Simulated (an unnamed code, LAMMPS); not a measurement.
# Molecular dynamics of a frame of 29TiO2-71ZrO2 (mol %) from 2000 K, run at 600 K with crystalline order left by the classical run (105 atoms)

Wanted: a short trajectory of a frame of 29TiO2-71ZrO2 (mol %) from 2000 K, run at 600 K with crystalline order left by the classical run (105 atoms) with its pair distributions.

Calculated with the unnamed code; Kohn-Sham DFT, PBE, PAW (set soft_2), plane waves.

### Step 1. The structure

The cell holds 105 atoms: 10 Ti, 25 Zr and 70 O. Its edges and angles: a = 11.106 Å, b = 11.106 Å, c = 11.106 Å, α = 90.0°, β = 90.0°, γ = 90.0°. 105 atoms (10 Ti, 25 Zr, 70 O) placed at random at 4.7 g/cm³, melted at 4000 K for 10 ps at fixed volume with the Morse and Coulomb pair potential with partial charges (Pedone, Malavasi, Menziani, Cormack and Segre, J. Phys. Chem. B 110, 11780 (2006)). Snapshot at the end of a hold of 10 ps at 2000 K and fixed volume.

Limits known from the start: The network of bonds at the start is that of the classical potential that made the cell. The cell was made at 2000 K but the dynamics is set to 600 K: the trajectory isn't one at 2000 K. Only the Γ point is sampled, in a cell whose shortest periodic width is 11 Å.

### Step 2. Making the structure

A classical potential supplies the starting structure, since it reaches far longer times than DFT.

This step: classical MD, Morse and Coulomb pair potential with partial charges (Pedone, Malavasi, Menziani, Cormack and Segre, J. Phys. Chem. B 110, 11780 (2006)) (LAMMPS 22 Jul 2025 - Update 4).

The input, in.lmp:

```
# melt-quench of Ti10Zr25O70
units metal
atom_style charge
boundary p p p
region box block 0 11.1063 0 11.1063 0 11.1063
create_box 3 box
mass 1 47.8670   # Ti
mass 2 91.2240   # Zr
mass 3 15.9990   # O
create_atoms 1 random 10 49232 NULL overlap 1.5 maxtry 2000
create_atoms 2 random 25 49239 NULL overlap 1.5 maxtry 2000
create_atoms 3 random 70 49246 NULL overlap 1.5 maxtry 2000
pair_style hybrid/overlay pedone 5.5 coul/long 8.0
pair_coeff * * coul/long
pair_coeff 1 3 pedone 0.024235 2.254703 2.708943 1   # Ti-O
pair_coeff 2 3 pedone 0.206237 2.479675 2.436997 1   # Zr-O
pair_coeff 3 3 pedone 0.042395 1.379316 3.618701 22   # O-O
set type 1 charge 2.4
set type 2 charge 2.4
set type 3 charge -1.2
kspace_style pppm 1.0e-4
neigh_modify delay 0 every 1 check yes
thermo_style custom step time temp pe press density
thermo_modify norm yes
timestep 0.002
thermo 100
min_style cg
minimize 1e-4 1e-4 200 2000
reset_timestep 0
velocity all create 4000 49233 mom yes dist gaussian
fix lim all nve/limit 0.05
fix lan all langevin 4000 4000 0.2 49234 zero yes
thermo 500
run 1000 post no
# [... 10 lines left out ...]
compute msd all msd com yes
thermo 1250
fix md all nvt temp 2000 2000 0.2
run 5000 post no
print "== T2000: mean square displacement over the hold $(c_msd[4]:%.2f) A^2"
unfix md
uncompute msd
write_dump all custom T2000.dump id type xs ys zs modify sort id
```

The run is started by

```bash
$ lmp -in in.lmp -log none -nocite
```

Numbers of over 12 decimals in the logs are rounded to 6 here.

What it wrote:

```text
LAMMPS (22 Jul 2025 - Update 4)
Created orthogonal box = (0 0 0) to (11.1063 11.1063 11.1063)
Created 10 atoms
Created 25 atoms
Created 70 atoms
PPPM initialization ...
  G vector (1/distance) = 0.38060708
  grid = 12 12 12
  estimated relative force accuracy = 7.4767859e-05
   Step          Time           Temp          PotEng         Press         Density
         0   0              0              1.3282166      1441752.9      4.7020044
        92   0.184          0             -15.129875      25027.851      4.7020044
Minimization stats:
  Stopping criterion = energy tolerance
  Energy initial, next-to-last, final =
      1.32821656625371  -15.1287678744518  -15.1298748250022
  Force two-norm initial, final = 391.50819 2.411231
  Iterations, force evaluations = 92 126
   Step          Time           Temp          PotEng         Press         Density
[... 8 lines left out ...]
      3332   6.664          4073.4234     -14.716522      89512.027      4.7020044
      4165   8.33           4450.1635     -14.680562      102989.11      4.7020044
      4998   9.996          3890.3075     -14.695579      111688.66      4.7020044
      5831   11.662         3733.5251     -14.69115       77741.205      4.7020044
[... 1 line left out ...]
   Step          Time           Temp          PotEng         Press         Density
[... 5 lines left out ...]
   Step          Time           Temp          PotEng         Press         Density
[... 2 lines left out ...]
     12500   25             2117.1687     -15.073181     -55899.25       4.7020044
     13750   27.5           1917.6001     -15.05529      -46078.603      4.7020044
     15000   30             1742.9103     -15.071282     -51828.346      4.7020044
     16000   32             1840.7268     -15.003915     -33672.124      4.7020044
== T2000: mean square displacement over the hold 1.03 A^2
```

### Step 3. Dynamics started at 600 K

A Nosé–Hoover thermostat steers the temperature while disturbing the dynamics little. The time step is 1.0 fs.

The input, input.yaml:

```yaml
crystal:
  lattice:
    - [11.1063, 0.0, 0.0]
    - [0.0, 11.1063, 0.0]
    - [0.0, 0.0, 11.1063]
  atoms:
    - { symbol: Ti, position: [0.18465, 0.85817, 0.76052] }
    - { symbol: Ti, position: [0.15793, 0.52128, 0.81505] }
    - { symbol: Ti, position: [0.49004, 0.80832, 0.8523] }
    - { symbol: Ti, position: [0.3204, 0.65661, 0.07305] }
    - { symbol: Ti, position: [0.48556, 0.82532, 0.32697] }
    - { symbol: Ti, position: [0.12593, 0.45207, 0.34592] }
    - { symbol: Ti, position: [0.02589, 0.94209, 0.00872] }
    - { symbol: Ti, position: [0.33117, 0.3478, 0.59434] }
    - { symbol: Ti, position: [0.65084, 0.65278, 0.10879] }
    - { symbol: Ti, position: [0.00245, 0.33121, 0.09455] }
    - { symbol: Zr, position: [0.47965, 0.1527, 0.29392] }
    - { symbol: Zr, position: [0.51143, 0.17195, 0.8398] }
    - { symbol: Zr, position: [0.0274, 0.6596, 0.07773] }
    - { symbol: Zr, position: [0.33136, 0.31751, 0.07857] }
    - { symbol: Zr, position: [0.82998, 0.51572, 0.86435] }
    - { symbol: Zr, position: [0.16291, 0.80456, 0.27009] }
    - { symbol: Zr, position: [0.66011, 0.35528, 0.59375] }
    - { symbol: Zr, position: [0.32747, 0.02758, 0.60683] }
    - { symbol: Zr, position: [0.3193, 0.6671, 0.52805] }
    - { symbol: Zr, position: [0.82986, 0.19122, 0.81034] }
    - { symbol: Zr, position: [0.49137, 0.49768, 0.84522] }
    - { symbol: Zr, position: [0.18414, 0.18512, 0.82727] }
    - { symbol: Zr, position: [0.69351, 0.35187, 0.08265] }
    - { symbol: Zr, position: [0.68941, 0.98037, 0.0395] }
    - { symbol: Zr, position: [0.8128, 0.82881, 0.79029] }
    - { symbol: Zr, position: [0.80967, 0.15251, 0.33232] }
    - { symbol: Zr, position: [0.18317, 0.15473, 0.34419] }
    - { symbol: Zr, position: [0.66017, 0.68108, 0.56964] }
    - { symbol: Zr, position: [0.83829, 0.48702, 0.32638] }
    - { symbol: Zr, position: [0.97425, 0.35596, 0.60319] }
    - { symbol: Zr, position: [0.82418, 0.81959, 0.31664] }
    - { symbol: Zr, position: [0.99693, 0.02029, 0.51646] }
    - { symbol: Zr, position: [0.65352, 0.01149, 0.59105] }
    - { symbol: Zr, position: [0.97664, 0.66552, 0.58226] }
    - { symbol: Zr, position: [0.32398, 0.01508, 0.06681] }
    - { symbol: O, position: [0.46861, 0.36666, 0.64116] }
    - { symbol: O, position: [0.65695, 0.84998, 0.42128] }
    - { symbol: O, position: [0.1658, 0.62283, 0.9472] }
    - { symbol: O, position: [0.34018, 0.79765, 0.35202] }
    - { symbol: O, position: [0.1526, 0.35234, 0.67862] }
    - { symbol: O, position: [0.18095, 0.00626, 0.22476] }
    - { symbol: O, position: [0.3334, 0.1435, 0.19136] }
    - { symbol: O, position: [0.52789, 0.65193, 0.69792] }
    - { symbol: O, position: [0.46571, 0.00194, 0.49724] }
    - { symbol: O, position: [0.34776, 0.22947, 0.42657] }
    - { symbol: O, position: [0.98913, 0.48424, 0.78036] }
    - { symbol: O, position: [0.67616, 0.46088, 0.75299] }
    - { symbol: O, position: [0.65777, 0.13421, 0.17025] }
    - { symbol: O, position: [0.1569, 0.02925, 0.98887] }
    - { symbol: O, position: [0.32107, 0.53084, 0.78537] }
    - { symbol: O, position: [0.65128, 0.8388, 0.88946] }
    - { symbol: O, position: [0.00575, 0.45248, 0.25004] }
    - { symbol: O, position: [0.50202, 0.71343, 0.19002] }
    - { symbol: O, position: [0.0284, 0.86895, 0.86726] }
    - { symbol: O, position: [0.95417, 0.48868, 0.0358] }
    - { symbol: O, position: [0.8354, 0.68215, 0.69845] }
    - { symbol: O, position: [0.00968, 0.19876, 0.90352] }
    - { symbol: O, position: [0.31603, 0.21457, 0.6967] }
    - { symbol: O, position: [0.67825, 0.13937, 0.91931] }
    - { symbol: O, position: [0.50555, 0.68321, 0.94857] }
    - { symbol: O, position: [0.47311, 0.01231, 0.73559] }
    - { symbol: O, position: [0.11735, 0.24672, 0.17318] }
    - { symbol: O, position: [0.81331, 0.01067, 0.48135] }
    - { symbol: O, position: [0.29184, 0.82523, 0.10191] }
    - { symbol: O, position: [0.12648, 0.68256, 0.41893] }
    - { symbol: O, position: [0.86572, 0.96405, 0.98703] }
    - { symbol: O, position: [0.67667, 0.51757, 0.98631] }
    - { symbol: O, position: [0.1845, 0.63745, 0.17448] }
    - { symbol: O, position: [0.90036, 0.68097, 0.20481] }
    - { symbol: O, position: [0.82376, 0.3252, 0.68511] }
    - { symbol: O, position: [0.2896, 0.8389, 0.60245] }
    - { symbol: O, position: [0.33745, 0.82797, 0.83844] }
    - { symbol: O, position: [0.8243, 0.32058, 0.45079] }
    - { symbol: O, position: [0.88014, 0.67901, 0.93443] }
    - { symbol: O, position: [0.82844, 0.71066, 0.47111] }
    - { symbol: O, position: [0.51392, 0.30382, 0.15488] }
    - { symbol: O, position: [0.28213, 0.48738, 0.51873] }
    - { symbol: O, position: [0.79302, 0.03234, 0.72302] }
    [... 21 atom lines left out ...]
    - { symbol: O, position: [0.63044, 0.16561, 0.41262] }
    - { symbol: O, position: [0.258, 0.41439, 0.2319] }
    - { symbol: O, position: [0.99621, 0.15282, 0.3798] }
    - { symbol: O, position: [0.69774, 0.5198, 0.19112] }
    - { symbol: O, position: [0.35755, 0.1774, 0.95328] }
    - { symbol: O, position: [0.8163, 0.33124, 0.92866] }
kpoints:
  mp_grid: { grid: [1, 1, 1] }
hamiltonian:
  xc: pbe
scf:
  occupations: { method: fermi_dirac, width: 0.05 }
output:
  forces: true
md:
  timestep: 1.0
  n_steps: 123
  ensemble: nvt_nose_hoover
  temperature: 600
  initial_velocities: maxwell_boltzmann
  seed: 4805
```

The run is started by

```bash
$ dft run input.yaml --threads 4 --pin off --max-ram 8192MiB --backend cpu --events-out ev --progress --plain --runs-dir out
```

What it wrote:

```text
Warning: md: disabling space-group detection — thermal motion breaks the input geometry's symmetry, so no spatial operation reduces the k-mesh or symmetrises the density; time reversal is kept, so that k and −k are solved as one point where they differ and the mesh holds both, and exact exchange and, on two spinor components, a DFT+U term hold to it where the run has them: [...]
Engine: dft, x86_64-unknown-linux-gnu
Pseudopotentials: kind: paw
Pseudopotential: Ti, paw, valence charge 12, recommended cutoff 420 eV (normal), Ti.paw
Pseudopotential: Zr, paw, valence charge 12, recommended cutoff 420 eV (normal), Zr.paw
Pseudopotential: O, paw, valence charge 6, recommended cutoff 420 eV (normal), O.paw
[... 5 lines on functional and potentials left out ...]
Crystal: 105 atoms, lattice volume = 1369.961 Å³
Basis set: ecut = 420 eV, 26865 PW (Γ), exchange–correlation on 150×150×150 points (8 copies of the dense FFT grid, shifted against one another)
Bands: 525, of which v1, the nominal top of the filled ones, is band 420 counted from 1 (419 counted from 0)
Symmetry: 1 space group operations
k-points: 1
[... 7 lines on functional and potentials left out ...]
Initial density: superposition of atomic densities (neutral atoms: chi_scale 0, normalization atom), corrected by the library's trained network
Initial wavefunctions: pseudopotential atomic-orbital guess
Functional: x = pbe(κ = 0.804, μ = 0.219515), c = pbe(β = 0.066725)
SCF iter   1: F=—  HF=-169447.525334 eV  |F-HF|=—  |Δ(HF+E_count)|=         —  Δρ=6.29e-3  dr2=6.75e-1  ethr=1.77e-3  ⟨swp⟩=4.0  Hψ=1910  notcnv=0  defer=63
preconditioner: auto → Resta (q_TF=auto, 2.515 Å⁻¹)  ε∞=6.8  [insulator: Δε(μ)=0.858 eV  Ē_g=9.868 eV  σ=0.050 eV  W_gap=1.00  n_scr=364 (ndim 8)  ℏωp=23.7 eV  f_vac=0.052  D(μ)=0.02/eV (n_scr^D=0)  ε∞_Penn≈6.8]
SCF iter   2: F=—  HF=-169447.446267 eV  |F-HF|=—  |Δ(HF+E_count)|=   7.91e-2  Δρ=4.05e-3  dr2=2.00e-1  ethr=8.03e-5  ⟨swp⟩=2.0  Hψ=1047  notcnv=0  defer=82
SCF iter   3: F=—  HF=-169447.432938 eV  |F-HF|=—  |Δ(HF+E_count)|=   1.33e-2  Δρ=2.29e-3  dr2=8.65e-2  ethr=2.38e-5  ⟨swp⟩=2.0  Hψ=885  notcnv=0  defer=82
SCF iter   4: F=—  HF=-169447.430526 eV  |F-HF|=—  |Δ(HF+E_count)|=   2.41e-3  Δρ=1.37e-3  dr2=3.33e-2  ethr=1.03e-5  ⟨swp⟩=2.0  Hψ=884  notcnv=0  defer=82
SCF iter   5: F=—  HF=-169447.427781 eV  |F-HF|=—  |Δ(HF+E_count)|=   2.74e-3  Δρ=3.80e-4  dr2=3.20e-3  ethr=3.96e-6  ⟨swp⟩=2.0  Hψ=836  notcnv=0  defer=82
SCF iter   6: F=—  HF=-169447.427949 eV  |F-HF|=—  |Δ(HF+E_count)|=   1.68e-4  Δρ=2.26e-4  dr2=9.08e-4  ethr=3.81e-7  ⟨swp⟩=2.0  Hψ=692  notcnv=0  defer=82
SCF iter   7: F=—  HF=-169447.428048 eV  |F-HF|=—  |Δ(HF+E_count)|=   9.96e-5  Δρ=1.04e-4  dr2=2.05e-4  ethr=1.08e-7  ⟨swp⟩=2.0  Hψ=863  notcnv=0  defer=82
SCF iter   8: F=—  HF=-169447.428101 eV  |F-HF|=—  |Δ(HF+E_count)|=   5.25e-5  Δρ=5.64e-5  dr2=4.86e-5  ethr=2.45e-8  ⟨swp⟩=2.0  Hψ=826  notcnv=0  defer=82
SCF iter   9: F=—  HF=-169447.424975 eV  |F-HF|=—  |Δ(HF+E_count)|=   3.13e-3  Δρ=2.67e-5  dr2=1.12e-5  ethr=5.79e-9  ⟨swp⟩=2.0  Hψ=911  notcnv=0  defer=82
SCF iter  10: F=—  HF=-169447.424983 eV  |F-HF|=—  |Δ(HF+E_count)|=   7.15e-6  Δρ=1.48e-5  dr2=4.01e-6  ethr=1.33e-9  ⟨swp⟩=2.0  Hψ=827  notcnv=0  defer=82
SCF iter  11: F=—  HF=-169447.424984 eV  |F-HF|=—  |Δ(HF+E_count)|=   1.38e-6  Δρ=9.74e-6  dr2=1.72e-6  ethr=4.77e-10  ⟨swp⟩=2.0  Hψ=865  notcnv=0  defer=82
SCF iter  12: F=—  HF=-169447.424984 eV  |F-HF|=—  |Δ(HF+E_count)|=   5.45e-7  Δρ=4.83e-6  dr2=4.35e-7  ethr=2.05e-10  ⟨swp⟩=2.0  Hψ=865  notcnv=0  defer=82
SCF iter  13: F=-169447.424985 eV  HF=-169447.424985 eV  |F-HF|=1.58e-8  |Δ(HF+E_count)|=   2.15e-7  Δρ=2.17e-6  dr2=9.30e-8  ethr=1.19e-11  ⟨swp⟩=2.0  Hψ=1775  notcnv=0
SCF 1 converged in 13 iterations: F = -169447.424985 eV  dr2 = 9.30e-8
[... from here on, the SCF cycles and remarks between the steps are left out, and one step in 2 is shown ...]
[...]
md step     5: t =     5.00 fs  T =   735.2 K  F+E_penalty+E_count = -169449.25133644 eV  E_kin = 9.883065 eV  conserved = -169439.36756537 eV  (5 SCF iters)
md step     7: t =     7.00 fs  T =   848.5 K  F+E_penalty+E_count = -169450.78304937 eV  E_kin = 11.406463 eV  conserved = -169439.37315633 eV  (4 SCF iters)
md step     9: t =     9.00 fs  T =   956.4 K  F+E_penalty+E_count = -169452.24370610 eV  E_kin = 12.856681 eV  conserved = -169439.37644935 eV  (4 SCF iters)
md step    11: t =    11.00 fs  T =  1041.7 K  F+E_penalty+E_count = -169453.40620342 eV  E_kin = 14.004145 eV  conserved = -169439.37719685 eV  (5 SCF iters)
md step    13: t =    13.00 fs  T =  1099.2 K  F+E_penalty+E_count = -169454.20167107 eV  E_kin = 14.776875 eV  conserved = -169439.37616548 eV  (5 SCF iters)
md step    15: t =    15.00 fs  T =  1132.3 K  F+E_penalty+E_count = -169454.67979996 eV  E_kin = 15.222104 eV  conserved = -169439.37430279 eV  (5 SCF iters)
md step    17: t =    17.00 fs  T =  1149.2 K  F+E_penalty+E_count = -169454.95096793 eV  E_kin = 15.448702 eV  conserved = -169439.37241167 eV  (4 SCF iters)
md step    19: t =    19.00 fs  T =  1158.6 K  F+E_penalty+E_count = -169455.13463438 eV  E_kin = 15.575377 eV  conserved = -169439.37098784 eV  (4 SCF iters)
md step    21: t =    21.00 fs  T =  1167.6 K  F+E_penalty+E_count = -169455.32518254 eV  E_kin = 15.696102 eV  conserved = -169439.37022714 eV  (5 SCF iters)
md step    23: t =    23.00 fs  T =  1180.1 K  F+E_penalty+E_count = -169455.57663470 eV  E_kin = 15.864476 eV  conserved = -169439.37012963 eV  (5 SCF iters)
md step    25: t =    25.00 fs  T =  1197.1 K  F+E_penalty+E_count = -169455.90138958 eV  E_kin = 16.092369 eV  conserved = -169439.37056136 eV  (5 SCF iters)
[...]
md step   115: t =   115.00 fs  T =  1054.2 K  F+E_penalty+E_count = -169460.27527857 eV  E_kin = 14.171007 eV  conserved = -169439.37926411 eV  (4 SCF iters)
md step   117: t =   117.00 fs  T =  1028.4 K  F+E_penalty+E_count = -169460.07616791 eV  E_kin = 13.824791 eV  conserved = -169439.37750658 eV  (4 SCF iters)
md step   119: t =   119.00 fs  T =  1000.1 K  F+E_penalty+E_count = -169459.84060300 eV  E_kin = 13.444152 eV  conserved = -169439.37613011 eV  (4 SCF iters)
md step   121: t =   121.00 fs  T =   975.9 K  F+E_penalty+E_count = -169459.65916329 eV  E_kin = 13.119574 eV  conserved = -169439.37581119 eV  (5 SCF iters)
md step   123: t =   123.00 fs  T =   958.1 K  F+E_penalty+E_count = -169459.56025479 eV  E_kin = 12.879697 eV  conserved = -169439.37609429 eV  (10 SCF iters)
SCF converged after 10 iterations
Free energy (F): -169459.560255 eV
Harris-Foulkes:  -169459.560255 eV  (|F-HF|=1.37e-8)
Internal energy: -169459.560255 eV  (E = F + TS)
E sigma→0 (E₀):  -169459.560255 eV
Fermi energy:    9.642212 eV
--- Per-component energies (eV) ---
  E_band       = -5766.118954
  E_kinetic    = 23255.814415
  E_local      = -54972.236340  (includes V_loc(G=0)·N_el)
  E_nonlocal   = 5290.766681
  E_hartree    = 19695.715735
  E_xc         = -10201.317188
  E_vxc        = -12605.343825  (∫ρ·V_xc dr)
  E_paw        = -95326.295923  (= ΣΔE_a)
  E_vpaw       = -6126.724994  (= ΣTr[D̂ρ^β])
  E_aug_tail   = 0.172810  (compensation charges beyond the density's cutoff)
  E_ewald      = -57202.180445
  E_smearing   = -0.000000  (= −TS)
  E_closure    = 0.000000  (closes the sum)
  Σ components = -169459.560255   (vs F -169459.560255, Δ=0.00e0)
--- Forces (eV/Å), atoms counted from 1 ---
  atom   1  Ti    -2.26156917     1.38713696    -2.72974918
  atom   2  Ti    -0.12667714    -1.61524225    -0.35600305
  atom   3  Ti     1.85073306    -0.22751663     0.26153393
  atom   4  Ti     1.83035001    -0.00032277     2.08506008
  atom   5  Ti    -1.50654499     0.70142690    -0.13352889
  atom   6  Ti     0.71059194    -1.47334791    -1.46345190
  atom   7  Ti    -2.09956800    -1.88679125     0.25258058
  atom   8  Ti     0.39272516     1.83886674    -1.31559543
  atom   9  Ti     0.22031289     1.60209544    -0.38503166
  atom  10  Ti     2.01430226     0.81223615    -0.98555269
  atom  11  Zr    -0.03331750    -0.91928189     0.22776277
  atom  12  Zr     0.82561003    -0.59062496    -0.37255172
  atom  13  Zr     0.87325245    -0.55518041    -1.23880929
  atom  14  Zr    -1.56522782     1.42734760     0.42149393
[...]
atom 104  O     -0.45058168     1.11349009    -2.83726838
  atom 105  O     -0.25597885    -0.80516655     0.47904182
  max |Σ_I F_I| component: 1.55e-4 eV/Å
--- MD trajectory: 123 steps, t = 0.0 → 123.0 fs ---
  final state: T = 958.1 K   F+E_penalty+E_count = -169459.56025479 eV   E_kin = 12.879697 eV
  conserved energy: peak-to-peak 2.121e-2 eV (2.020e-4 eV/atom) over 123.0 fs
```

Run time: 9 min. Hardware: 4 threads of AMD EPYC 9R45, shared host; peak memory 2.5 GiB; 34 min of CPU time.

The program notes that it switched symmetry off.

The trajectory, sampled:

```tsv
time (fs)	T (K)	potential (meV/atom)	conserved (meV/atom)
0.0	600	0.0	0.00
8.0	904	-39.2	-0.15
16.0	1142	-70.6	-0.13
25.0	1197	-80.7	-0.11
33.0	1260	-93.8	-0.13
41.0	1231	-96.8	-0.12
49.0	1175	-96.6	-0.14
57.0	1159	-100.7	-0.14
66.0	1125	-102.5	-0.15
74.0	1041	-96.5	-0.13
82.0	1017	-97.9	-0.15
90.0	968	-96.0	-0.14
98.0	968	-100.5	-0.16
107.0	1030	-113.7	-0.16
115.0	1054	-122.4	-0.19
123.0	958	-115.6	-0.16
```

Mean square displacement from the first frame to the last: Ti 0.27 Å², Zr 0.15 Å², O 0.24 Å².

The mean square displacement by time lag:

```tsv
time lag (fs)	O (Å²)	Ti (Å²)	Zr (Å²)
1.0	1.6e-4	6.0e-5	3.0e-5
3.0	0.00148	5.4e-4	2.7e-4
6.0	0.00587	0.00218	0.00108
8.0	0.0103	0.00386	0.00192
11.0	0.0190	0.00722	0.00363
13.0	0.0258	0.00999	0.00504
16.0	0.0374	0.0149	0.00758
18.0	0.0456	0.0185	0.00953
21.0	0.0584	0.0246	0.0128
23.0	0.0670	0.0290	0.0152
26.0	0.0796	0.0359	0.0191
28.0	0.0877	0.0408	0.0219
31.0	0.0992	0.0484	0.0263
34.0	0.110	0.0562	0.0309
36.0	0.116	0.0616	0.0341
39.0	0.125	0.0697	0.0391
41.0	0.131	0.0751	0.0424
44.0	0.138	0.0833	0.0476
46.0	0.143	0.0888	0.0510
49.0	0.149	0.0971	0.0563
51.0	0.153	0.103	0.0598
54.0	0.159	0.111	0.0651
56.0	0.162	0.117	0.0687
59.0	0.168	0.125	0.0740
62.0	0.173	0.134	0.0792
```

Over the second half of 123 fs the temperature averages 1025 K with swings of 53 K r.m.s. The conserved energy stays within 0.20 meV/atom, peak to peak. From first frame to last Ti has the largest mean square displacement, 0.27 Å² at the end; the farthest move is 0.86 Å. The mean temperature of 1025 K lies well off the 600 K of the input, so the thermostat hasn't yet brought the run to equilibrium. The count of bonds goes from 225 in the first frame to 217 in the last, by one set of cutoffs: 21 pairs passed out of them and 13 came within. The run spans 0.12 ps, too short for its means to be equilibrium values.

(Continued in part 2 of 2.)

[Logs are printed without paths, hosts, clocks, repeated set-up lines and the standing remarks that a program may print on its own settings, such as how far it seeks lower states.]

[Hosts, paths, dates, database ids (printed as entryN), source tags and the programs' standing remarks are cut or masked in the printed files.]
